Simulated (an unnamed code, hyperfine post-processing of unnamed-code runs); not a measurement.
# From spin density to shift: 7Li in LiFeP2O7

A spin-polarised calculation (DFT, PBEsol+U, plane-wave PAW, default files (PAW set soft_2), collinear spin, scalar-relativistic; the unnamed code) with all Fe moments parallel (S = 2.5 each) puts a spin density ρ↑ − ρ↓ of 0.005877 e/Å³, counted along the moments, at one Li nucleus (3 Fe through links of 96° (2) and 111° (2)). Take g = 2, spin-only moments and Θ = 0 K (a pure Curie law); γ/2π of 7Li is 16.5483 MHz/T.

**Task.** Find the contact field, the hyperfine constant and the contact shift at 330 K and 270 K, supposing that the crystal is a paramagnet with these local moments at both.

1. A spin density ρ_s carries a moment density μB ρ_s, and the contact field is B_c = (2μ₀/3) μB ρ_s. For 1 e/Å³ that is 7.769 T, so B_c = 0.04566 T.

2. With H = A S·I summed over the ions, A = γB_c/(2πS) = 16.5483 × 0.04566 / 2.5 = 0.302 MHz.

3. In a field B0 the paramagnet reaches only a fraction of saturation, M/M_sat = g μB (S + 1) B0 / [3 k_B (T − Θ)]. At 330 K this is 4.7495e-03 per tesla, or 3.35 % at 7.05 T.

4. The shift is that fraction of B_c over B0, so B0 drops out: δ = 0.04566 × 4.7495e-03 × 10⁶ = 217 ppm at 330 K.

5. At 270 K it scales by (330 − Θ)/(270 − Θ) = 1.222, to 265 ppm.

6. The sign says that the spin at the nucleus is parallel to the Fe moments, as where half-filled orbitals delocalise onto the site. Over this level and the 2 others of the session's ladder with the same moment and an open gap (any hybrids aside), the field runs from 0.0260 to 0.0457 T. Spin flips in this cell gave a rough Θ of -104 K, not relied on, which would scale the first shift by 0.76. Orbital and pseudocontact parts are not included.

The run (unnamed code, SCF and fields at the nuclei, PBEsol+U, spin-polarised, LiFeP2O7, 22 atoms, k-mesh 3×5×5, cutoff 420 eV) took 89 s on 4 threads of Arm Neoverse V1, shared host.

[Hosts, paths, dates, database ids (printed as entryN), source tags and the programs' standing remarks are cut or masked in the printed files.]
